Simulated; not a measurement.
# Charge state 0 of V_O in SrO (Fm-3m)

One charge state (0) of a vacancy in SrO (Fm-3m), run in a cell of 54 host atoms with 1 O taken out.

Calculated with an electronic-structure code; plane-wave PAW DFT, r2SCAN; relaxation and single points of a defect supercell.

This is a report of a sequence of runs, with most program output left out.

### Step 1. Set-up

The cell holds 53 atoms: 27 Sr and 26 O. Cell: a = 10.947 Å, b = 10.947 Å, c = 10.947 Å, α = 60.0°, β = 60.0°, γ = 60.0°. It derives from SrO (space group Fm-3m). Nearest the centre at fractional (0.667, 0.667, 0.333): Sr27 at 2.58 Å, Sr31 at 2.58 Å, Sr43 at 2.58 Å, Sr33 at 2.58 Å, Sr45 at 2.58 Å, Sr49 at 2.58 Å, O46 at 3.65 Å, O48 at 3.65 Å.

Known beforehand: the electronic dielectric constant, 3.86, and the static one, 21.43, computed on the host (DFPT, PBEsol, on the r2SCAN cell), and a cell off the functional's own equilibrium shifts the ionic part.

The cell's shortest repeat is 10.9 Å.

### Step 2. Geometry, r2SCAN

Each atom starts 0.05 Å or so off its site in a random direction: a symmetric start keeps its symmetry, and would miss off-centre moves and Jahn–Teller distortions. Forces are taken at one point at (¼, ¼, ¼).

Input file q0.relax/input.yaml:

```yaml
crystal:
  lattice:
    - [0.0, 7.74040792, 7.74040792]
    - [7.74040792, 0.0, 7.74040792]
    - [7.74040792, 7.74040792, 0.0]
  atoms:
    - { symbol: Sr, position: [0.16666667, 0.16666667, 0.16666667] }
    - { symbol: O, position: [0.0, 0.0, 0.0] }
    - { symbol: Sr, position: [0.16666667, 0.16666667, 0.5] }
    - { symbol: O, position: [0.0, 0.0, 0.33333333] }
    - { symbol: Sr, position: [0.16666667, 0.16666667, 0.83333333] }
    - { symbol: O, position: [0.0, 0.0, 0.66666667] }
    - { symbol: Sr, position: [0.16666667, 0.5, 0.16666667] }
    - { symbol: O, position: [0.0, 0.33333333, 0.0] }
    - { symbol: Sr, position: [0.16666667, 0.5, 0.5] }
    - { symbol: O, position: [0.0, 0.33333333, 0.33333333] }
    - { symbol: Sr, position: [0.16666667, 0.5, 0.83333333] }
    - { symbol: O, position: [0.0, 0.33333333, 0.66666667] }
    - { symbol: Sr, position: [0.16666667, 0.83333333, 0.16666667] }
    - { symbol: O, position: [0.0, 0.66666667, 0.0] }
    - { symbol: Sr, position: [0.16666667, 0.83333333, 0.5] }
    - { symbol: O, position: [0.0, 0.66666667, 0.33333333] }
    - { symbol: Sr, position: [0.16666667, 0.83333333, 0.83333333] }
    - { symbol: O, position: [0.0, 0.66666667, 0.66666667] }
    - { symbol: Sr, position: [0.5, 0.16666667, 0.16666667] }
    - { symbol: O, position: [0.33333333, 0.0, 0.0] }
    - { symbol: Sr, position: [0.5, 0.16666667, 0.5] }
    - { symbol: O, position: [0.33333333, 0.0, 0.33333333] }
    - { symbol: Sr, position: [0.5, 0.16666667, 0.83333333] }
    - { symbol: O, position: [0.33333333, 0.0, 0.66666667] }
    - { symbol: Sr, position: [0.5, 0.5, 0.16666667] }
    - { symbol: O, position: [0.33333333, 0.33333333, 0.0] }
    - { symbol: Sr, position: [0.5, 0.5, 0.5] }
    - { symbol: O, position: [0.33333333, 0.33333333, 0.33333333] }
    - { symbol: Sr, position: [0.5, 0.5, 0.83333333] }
    - { symbol: O, position: [0.33333333, 0.33333333, 0.66666667] }
    - { symbol: Sr, position: [0.5, 0.83333333, 0.16666667] }
    - { symbol: O, position: [0.33333333, 0.66666667, 0.0] }
    - { symbol: Sr, position: [0.5, 0.83333333, 0.5] }
    - { symbol: O, position: [0.33333333, 0.66666667, 0.33333333] }
    - { symbol: Sr, position: [0.5, 0.83333333, 0.83333333] }
    - { symbol: O, position: [0.33333333, 0.66666667, 0.66666667] }
    - { symbol: Sr, position: [0.83333333, 0.16666667, 0.16666667] }
    - { symbol: O, position: [0.66666667, 0.0, 0.0] }
    - { symbol: Sr, position: [0.83333333, 0.16666667, 0.5] }
    - { symbol: O, position: [0.66666667, 0.0, 0.33333333] }
    - { symbol: Sr, position: [0.83333333, 0.16666667, 0.83333333] }
    - { symbol: O, position: [0.66666667, 0.0, 0.66666667] }
    - { symbol: Sr, position: [0.83333333, 0.5, 0.16666667] }
    - { symbol: O, position: [0.66666667, 0.33333333, 0.0] }
    - { symbol: Sr, position: [0.83333333, 0.5, 0.5] }
    - { symbol: O, position: [0.66666667, 0.33333333, 0.33333333] }
    - { symbol: Sr, position: [0.83333333, 0.5, 0.83333333] }
    - { symbol: O, position: [0.66666667, 0.33333333, 0.66666667] }
    - { symbol: Sr, position: [0.83333333, 0.83333333, 0.16666667] }
    - { symbol: O, position: [0.66666667, 0.66666667, 0.0] }
    - { symbol: Sr, position: [0.83333333, 0.83333333, 0.5] }
    - { symbol: Sr, position: [0.83333333, 0.83333333, 0.83333333] }
    - { symbol: O, position: [0.66666667, 0.66666667, 0.66666667] }
  host:
    repeats: [3, 3, 3]
    atoms:
      - { symbol: Sr, position: [0.5, 0.5, 0.5] }
      - { symbol: O, position: [0.0, 0.0, 0.0] }
basis:
  ecutwfc: 500
  xc_grid: 2
hamiltonian:
  xc: r2scan
  pseudopotentials: { kind: paw, paw: { folder: soft_1 } }
kpoints:
  mp_grid: { grid: [1, 1, 1], shift: [0.25, 0.25, 0.25] }
scf:
  occupations: { method: fixed }
  max_iter: 60
output:
  forces: true
  charged_corrections:
    epsilon: 3.86
    static_epsilon: 21.43
    defect_position: [0.666667, 0.666667, 0.333333]
relax:
  f_tol: 0.02
  max_steps: 80
  random_displacement: { amplitude: 0.05, seed: 173 }
checkpoint:
  write: "../q0.relax.run"
  compress: false
  write_wavefunctions: true
  write_every: 100000
```

The run is started by

```bash
$ dft run input.yaml --threads 8 --pin off --max-ram 15073MiB --backend cpu --events-out ev --progress --plain --runs-dir out
```

Run time: 53 s. Hardware: 8 threads of Intel Xeon Platinum 8375C at 2.90GHz (Ice Lake), shared host; peak memory 2.3 GiB; 6.1 min of CPU time.

Relaxation path:

```
step  energy less that of the first step (eV)  largest force component (eV/Å)
   1                                   0.0000                          0.7868
   2                                   0.0162                          1.0578
   3                                  -0.5770                          0.1533
   4                                  -0.5967                          0.0063
   5                                  -0.5967                          0.0063
```

Relaxation step 2 was tried and not accepted.

The atoms that moved most (Å, from the sites as typed, ahead of the random displacement, the mean shift of all atoms taken out):

```
atom      dx      dy      dz  length
Sr45   0.002   0.073   0.004   0.073
Sr33   0.073   0.002   0.002   0.073
Sr31  -0.001  -0.073  -0.002   0.073
Sr27  -0.003  -0.003  -0.073   0.073
Sr49   0.003   0.003   0.073   0.073
Sr43  -0.072  -0.002  -0.003   0.073
 O16   0.001   0.010   0.010   0.014
 O34  -0.002  -0.009  -0.009   0.013
```

The largest force component ends at 0.0063 eV/Å, within the tolerance of 0.02 eV/Å. The energy fell by 0.60 eV, counted from the randomly displaced start.

The atoms nearest to the centre after the run:

```
atom  distance (Å)
Sr49         2.649
Sr31         2.651
Sr43         2.652
Sr33         2.654
Sr45         2.655
Sr27         2.657
 O38         3.656
 O14         3.657
 O40         3.658
 O50         3.659
 O22         3.660
 O16         3.662
 O10         3.662
 O34         3.664
 O53         3.664
 O36         3.664
```

### Step 3. Levels and charges at this geometry

The relaxed structure is kept and the sampling changed to a 2×2×2 shifted mesh. This run also reports how far each state near the gap is spread.

The sampling is now a 2×2×2 shifted mesh.

Input file q0.point/input.yaml:

```yaml
crystal:
  checkpoint: "../q0.relax.run"
  host: checkpoint
basis:
  ecutwfc: 500
  xc_grid: 2
hamiltonian:
  xc: r2scan
  pseudopotentials: { kind: paw, paw: { folder: soft_1 } }
kpoints:
  mp_grid: { grid: [2, 2, 2], shift: [0.5, 0.5, 0.5] }
scf:
  occupations: { method: fermi_dirac, width: 0.01 }
  max_iter: 60
output:
  forces: true
  eigenvalues: true
  charged_corrections:
    epsilon: 3.86
    static_epsilon: 21.43
    defect_position: [0.666667, 0.666667, 0.333333]
  eigenstates: { localisation: true }
  populations: true
  band_densities: [{ bands: [v1, v1] }, { bands: [c1, c1] }]
  write_density: true
  write_potential: true
  volumetric_format: npy
checkpoint:
  read: "../q0.relax.run"
  write: "../q0.point.run"
  compress: false
  write_wavefunctions: false
  write_every: 100000
```

Wall time 57 s (8 threads); peak memory 5.7 GiB; 7.3 min of CPU time.

Under r2SCAN at a 2×2×2 shifted mesh the largest force component on this structure is 0.07 eV/Å.

From eigenstates.tsv, first k-point; energies on the run's zero. The participation number counts the atoms that a state is spread over, of 53; bands count from 0.

```
spin  band  energy (eV)  occupation  participation  largest share on  share
both   207        7.245        2.00           21.7               O18   0.07
both   208        7.246        2.00           21.9                O4   0.08
both   209        7.246        2.00           22.1               O28   0.07
both   210        7.327        2.00           23.2               O26   0.06
both   211        7.327        2.00           23.2               O26   0.06
both   212       10.618        2.00            9.1              Sr27   0.13
both   213       11.692        0.00           48.4              Sr35   0.03
both   214       11.692        0.00           48.4              Sr13   0.03
both   215       11.713        0.00           47.8               Sr5   0.03
both   216       12.176        0.00           47.5               Sr5   0.03
both   217       12.177        0.00           47.5               Sr5   0.03
```

Under r2SCAN at the first k-point of a 2×2×2 shifted mesh, the highest filled state is spread over 9 of 53 atoms, and the lowest empty one, 1.07 eV above it, is spread over 48 of 53 atoms.

Valence electrons by atom (Löwdin), nearest atoms first, with the excess over far atoms of the same element, which can also hold differences between inequivalent host sites (the log counts sites from 0):

```
atom  distance from the centre (Å)  electrons  excess
Sr49                          2.65      8.485   0.151
Sr31                          2.65      8.485   0.151
Sr43                          2.65      8.485   0.151
Sr33                          2.65      8.485   0.151
Sr45                          2.66      8.485   0.151
Sr27                          2.66      8.485   0.151
 O38                          3.66      7.383   0.006
 O14                          3.66      7.383   0.006
```

Smooth density of the highest filled band in the ac plane at fractional y = 0.667, through the centre, with atoms of O within 0.45 Å of it.

Ten steps, logarithmic in the rise over the least value, from '0' (0.00 Å⁻³) to '9' (0.11 Å⁻³), each cell a mean:
```
3320000000000000000133100000001
1221000000000000000122100000000
0011100000000000000011100000000
0000100000000000000001000000000
0000001100000000000111000000000
0000001111000000000111100000000
0000000123100000000132100000000
1000000013431000000243100000001
1000000000453000000255200000000
0000000000132012222112200000000
0000000000000134454431000000000
0000000000001345677665321000000
0000000000001356788887653100000
0000000000001357899999875310000
1110001111220257899999987531022
4321101123552146789999998752145
4221100112343025689999999864114
1000000000001002568999999875300
0000000000000001246788998875310
0000000000000000124567887765310
0000000000000000001245666553200
0000000000000000000011333331000
2000000000000000000343011110034
4100000000100000000155200000035
```
Columns run along a (10.9 Å), rows up along c (10.9 Å). Atoms in or near the plane, at fractional coordinates: O at (0.00, 0.00), O at (0.00, 0.33), O at (0.00, 0.67), O at (0.33, 0.00), O at (0.33, 0.33), O at (0.33, 0.67), O at (0.67, 0.00), O at (0.67, 0.67).

Smooth density of the lowest empty band in the ac plane at fractional y = 0.667, through the centre, with atoms of O within 0.45 Å of it.

Ten steps, logarithmic in the rise over the least value, from '_' (0.03 × 1e-3 Å⁻³) to '@' (4.10 × 1e-3 Å⁻³), each cell a mean:
```
##**++**##%%%%##****##**++**##%%%%%%****##**++++##%%@@%%##**##
++++++**##%%@@%%##****++++**##%%@@@@%%##**++==++##%%@@@@@@##**
##****####%%@@@@%%%%##########%%@@@@@@%%####****##%%@@@@@@@@%%
%%%%%%%%%%%%%%@@%%%%%%%%%%%%%%%%%%@@@@@@%%%%%%%%%%%%@@@@@@@@%%
%%%%@@@@@@%%%%######%%%%@@@@@@@@%%%%####%%%%@@@@@@@@%%%%%%%%%%
**##%%@@@@%%##**++++**##%%@@@@@@%%##**++**##%%@@@@@@%%##******
****##%%%%%%##**==++****##%%@@@@%%##++==++****##%%@@%%##**++++
%%##**##%%%%##**++##%%##**##%%%%%%##++**####****##%%%%##****##
##**++**%%%%%%##**######****##%%%%%%****##**++++##%%%%%%##**##
**++++**%%@@@@@@%%##**++++**##%%@@@@%%##**++==++##%%@@@@%%##**
########%%@@@@@@@@%%##******##%%@@@@@@%%####****##%%@@@@@@@@%%
%%%%%%%%%%%%@@@@@@@@%%%%%%%%%%%%%%%%%%%%%%%%%%%%%%%%@@@@@@@@%%
%%%%@@@@@@%%%%%%%%%%%%%%@@@@@@%%##########%%%%@@@@%%%%%%%%%%%%
**##%%@@@@%%##********##%%@@@@%%##**++++**##%%%%@@@@%%##******
****##%%@@%%##**==++****##%%%%%%##**--::::==**##%%%%%%##++==++
##****##%%%%%%**++**####**##%%%%%%##++::__..==**##%%%%##**++##
##++++**%%%%%%##****##**++**##%%%%##**==::__..==**%%%%%%##**##
++++++**##@@@@@@%%****++++**##%%%%%%%%##++==--==**##%%@@%%##**
########%%%%@@@@@@%%##########%%@@@@%%%%####******##%%@@@@%%##
%%%%%%%%%%%%@@@@@@%%%%%%%%%%%%%%%%%%%%%%%%%%%%%%####%%%%%%%%%%
%%@@@@@@@@%%%%%%%%%%%%%%@@@@@@@@%%######%%%%%%@@@@%%%%########
##%%@@@@@@@@##********##%%@@@@@@%%##**++**##%%@@@@@@%%##******
****##%%@@@@##**++++******%%@@@@%%##++==++****##%%%%%%##++++**
%%##**##%%%%%%**++##%%##****%%%%%%##++**####****##%%%%##****%%
```
Columns run along a (10.9 Å), rows up along c (10.9 Å). Atoms in or near the plane, at fractional coordinates: O at (0.00, 0.00), O at (0.00, 0.33), O at (0.00, 0.67), O at (0.33, 0.00), O at (0.33, 0.33), O at (0.33, 0.67), O at (0.67, 0.00), O at (0.67, 0.67).

Electrostatic potential energy in the ac plane at fractional y = 0.667, through the centre, with atoms of O within 0.45 Å of it. With pseudopotentials it is smooth inside the atoms' cores, unlike the true potential.

Ten even steps from '_' (-27 eV) to '@' (13 eV), each cell a mean:
```
____**@@@@@@@@@@@@==..__--@@@@@@@@@@@@**..__::%%@@@@@@@@@@%%--
****%%@@@@@@%%@@@@@@##**##@@@@@@%%@@@@@@%%****@@@@@@@@%%@@@@@@
@@@@@@@@@@@@%%%%@@@@@@@@@@@@@@@@%%%%%%@@@@@@@@@@@@@@@@%%%%@@@@
@@@@@@@@@@@@@@@@@@@@@@@@@@@@@@@@@@@@@@@@@@@@@@@@@@@@@@@@@@@@@@
@@@@%%%%%%@@@@@@@@@@@@@@@@%%%%@@@@@@@@@@@@@@@@%%%%@@@@@@@@@@@@
@@@@@@%%%%@@@@@@@@@@@@@@@@%%%%@@@@@@@@@@@@@@@@@@%%%%@@@@@@@@@@
++%%@@@@@@@@@@@@**::--##@@@@@@@@@@@@%%--::**@@@@@@@@@@@@@@==::
__::%%@@@@@@@@@@**____..##@@@@@@@@@@%%::____==@@@@@@@@@@@@==__
__..**@@@@@@@@@@@@==..__==@@@@@@@@@@@@**::__::%%@@@@@@@@@@%%--
##**%%@@@@@@%%@@@@@@##**##@@@@@@@@@@@@@@%%**##@@@@@@@@%%@@@@@@
@@@@@@@@@@@@%%%%@@@@@@@@@@@@@@@@@@%%@@@@@@@@@@@@@@@@@@%%%%@@@@
@@@@@@@@@@@@@@@@@@@@@@@@@@@@@@@@@@@@@@@@@@@@@@@@@@@@@@@@@@@@@@
@@@@%%%%%%@@@@@@@@@@@@@@@@@@@@@@@@@@@@@@@@@@@@@@@@@@@@@@@@@@@@
@@@@@@%%%%@@@@@@@@@@@@@@@@@@@@@@@@@@@@@@@@@@@@@@@@@@@@@@@@@@@@
==%%@@@@@@@@@@@@**::==##@@@@@@@@@@@@@@@@@@@@@@@@@@@@@@@@@@++::
__::%%@@@@@@@@@@**____..##@@@@@@@@@@@@@@@@@@@@@@@@@@@@@@@@==__
____**@@@@@@@@@@@@==____==@@@@@@@@@@@@@@@@@@@@@@@@@@@@@@@@%%--
##**%%@@@@@@%%@@@@@@##**##@@@@@@@@@@@@@@@@@@@@@@@@@@@@@@@@@@@@
@@@@@@@@@@@@%%%%@@@@@@@@@@@@@@@@@@%%@@@@@@@@@@@@@@@@@@%%%%@@@@
@@@@@@@@@@@@@@@@@@@@@@@@@@@@@@@@@@@@@@@@@@@@@@@@@@@@@@@@@@@@@@
@@@@%%%%%%@@@@@@@@@@@@@@@@%%%%@@@@@@@@@@@@@@@@@@@@@@@@@@@@@@@@
@@@@@@%%%%@@@@@@@@@@@@@@@@%%%%@@@@@@@@@@@@@@@@@@%%@@@@@@@@@@@@
++%%@@@@@@@@@@@@**::--##@@@@@@@@@@@@%%----**@@@@@@@@@@@@@@++::
__::%%@@@@@@@@@@**____..##@@@@@@@@@@%%..____++@@@@@@@@@@@@==__
```
Columns run along a (10.9 Å; values clipped at the 3rd and 97th percentile), rows up along c (10.9 Å). Atoms in or near the plane, at fractional coordinates: O at (0.00, 0.00), O at (0.00, 0.33), O at (0.00, 0.67), O at (0.33, 0.00), O at (0.33, 0.33), O at (0.33, 0.67), O at (0.67, 0.00), O at (0.67, 0.67).

### Step 4. A twin run

The first relaxation is repeated from another random start, with a change in its input.

Input file q0.try0/input.yaml:

```yaml
crystal:
  lattice:
    - [0.0, 7.74040792, 7.74040792]
    - [7.74040792, 0.0, 7.74040792]
    - [7.74040792, 7.74040792, 0.0]
  atoms:
    - { symbol: Sr, position: [0.16666667, 0.16666667, 0.16666667] }
    - { symbol: O, position: [0.0, 0.0, 0.0] }
[... 24 atom lines left out ...]
    - { symbol: Sr, position: [0.5, 0.5, 0.5] }
[... 3 atom lines left out ...]
    - { symbol: Sr, position: [0.5, 0.83333333, 0.16666667] }
[... 1 atom line left out ...]
    - { symbol: Sr, position: [0.5, 0.83333333, 0.5] }
    - { symbol: O, position: [0.33333333, 0.66666667, 0.33333333] }
[... 1 atom line left out ...]
    - { symbol: O, position: [0.33333333, 0.66666667, 0.66666667] }
[... 6 atom lines left out ...]
    - { symbol: Sr, position: [0.83333333, 0.5, 0.16666667] }
[... 1 atom line left out ...]
    - { symbol: Sr, position: [0.83333333, 0.5, 0.5] }
    - { symbol: O, position: [0.66666667, 0.33333333, 0.33333333] }
[... 1 atom line left out ...]
    - { symbol: O, position: [0.66666667, 0.33333333, 0.66666667] }
    - { symbol: Sr, position: [0.83333333, 0.83333333, 0.16666667] }
    - { symbol: O, position: [0.66666667, 0.66666667, 0.0] }
[... 2 atom lines left out ...]
    - { symbol: O, position: [0.66666667, 0.66666667, 0.66666667] }
  host:
    repeats: [3, 3, 3]
    atoms:
      - { symbol: Sr, position: [0.5, 0.5, 0.5] }
      - { symbol: O, position: [0.0, 0.0, 0.0] }
basis:
  ecutwfc: 500
  xc_grid: 2
hamiltonian:
  xc: r2scan
  pseudopotentials: { kind: paw, paw: { folder: soft_1 } }
kpoints:
  mp_grid: { grid: [1, 1, 1], shift: [0.25, 0.25, 0.25] }
scf:
  occupations: { method: fixed }
  max_iter: 60
output:
  forces: true
  charged_corrections:
    epsilon: 3.86
    static_epsilon: 21.43
    defect_position: [0.666667, 0.666667, 0.333333]
relax:
  f_tol: 0.02
  max_steps: 40
  random_displacement: { amplitude: 0.3, seed: 272 }
```

Elapsed: 75 s, on 8 threads; peak memory 2.1 GiB; 8.7 min of CPU time.

The change under test: another random start. Keys that steer the run, such as step limits, occupations and the start, can differ too, as the input shows.

The steps of the relaxation:

```
step  energy less that of the first step (eV)  largest force component (eV/Å)
   1                                   0.0000                          5.2307
   2                                 -11.0658                          1.7812
   3                                 -15.9667                          0.6179
   4                                 -16.8175                          0.0218
   5                                 -16.8175                          0.0217
   6                                 -16.8179                          0.0249
   7                                 -16.8184                          0.0070
   8                                 -16.8184                          0.0072
```

The atoms that moved most (Å, from the sites as typed, ahead of the random displacement, the mean shift of all atoms taken out):

```
atom      dx      dy      dz  length
Sr45   0.002   0.073   0.002   0.073
Sr49   0.002   0.002   0.073   0.073
Sr43  -0.073  -0.002  -0.002   0.073
Sr27  -0.002  -0.002  -0.073   0.073
Sr31  -0.002  -0.073  -0.002   0.073
Sr33   0.073   0.002   0.002   0.073
 O46  -0.009  -0.002  -0.009   0.013
 O50  -0.009  -0.009  -0.002   0.013
```

With the change (another random start) the relaxation ends 0.000 eV below the first, level with it.

From the caveats of place-levels on the r2SCAN run of this state at a 2×2×2 shifted mesh, each cut to its opening words:

- charge 0: its alignment with the host at atomic sites is doubtful: the cell is too small to show whether the defect's potential has decayed: take a larger one

The relaxation ends 317 meV an atom lower than the displaced start, with a largest force component of 0.0072 eV/Å.

### Step 5. Summary of results

```yaml
charge: 0
total_moment: none, the run has no spin polarisation
energy_gained_in_the_first_finished_relaxation_of_this_state_as_set_up: 0.60 eV, from the randomly displaced start
largest_displacement_from_the_ideal_sites: 0.07 Å
atoms_nearest_to_the_centre: Sr 2.65, Sr 2.65, Sr 2.65, Sr 2.65, Sr 2.66, Sr 2.66 Å
highest_filled_state_at_the_first_k_point: spread over 9 of 53 atoms
lowest_empty_state_at_the_first_k_point: 1.07 eV above it, spread over 48 of 53 atoms
```

What this shows: At charge 0 the cell relaxes by 0.60 eV from its start (a figure that depends in part on that start) in its first finished relaxation; after the last one (r2SCAN) atoms stand up to 0.07 Å from the ideal sites; at the first k-point the highest filled state is spread over 9 of 53 atoms and the lowest empty one lies 1.07 eV above it. place-levels (r2SCAN) holds charge 0 at 0 μB, and puts (+1/0) at 3.24 eV and (0/−1) at 3.83 eV (with band filling) above the valence top, with a gap of 3.80 eV. The energy fell by 0.597 eV from the randomly displaced start; against the sites as typed, Sr45 ends farthest off, by 0.07 Å, once the mean shift is taken out. With the change (another random start) the relaxation ends 0.000 eV below the first, level with it. Keep in mind: r2SCAN makes the gap too small and tends to spread out bound carriers.

[Logs are printed without paths, hosts, clocks, repeated set-up lines and the standing remarks that a program may print on its own settings, such as how far it seeks lower states.]

[Hosts, paths, dates, database ids (printed as entryN), source tags and the programs' standing remarks are cut or masked in the printed files.]

[A defect's name tells the site on which it was built; relaxed atoms can leave that site.]

[For some hosts the program warned that the k-mesh of the response run may be too coarse for force constants and the static dielectric constant; such warnings are not shown here.]
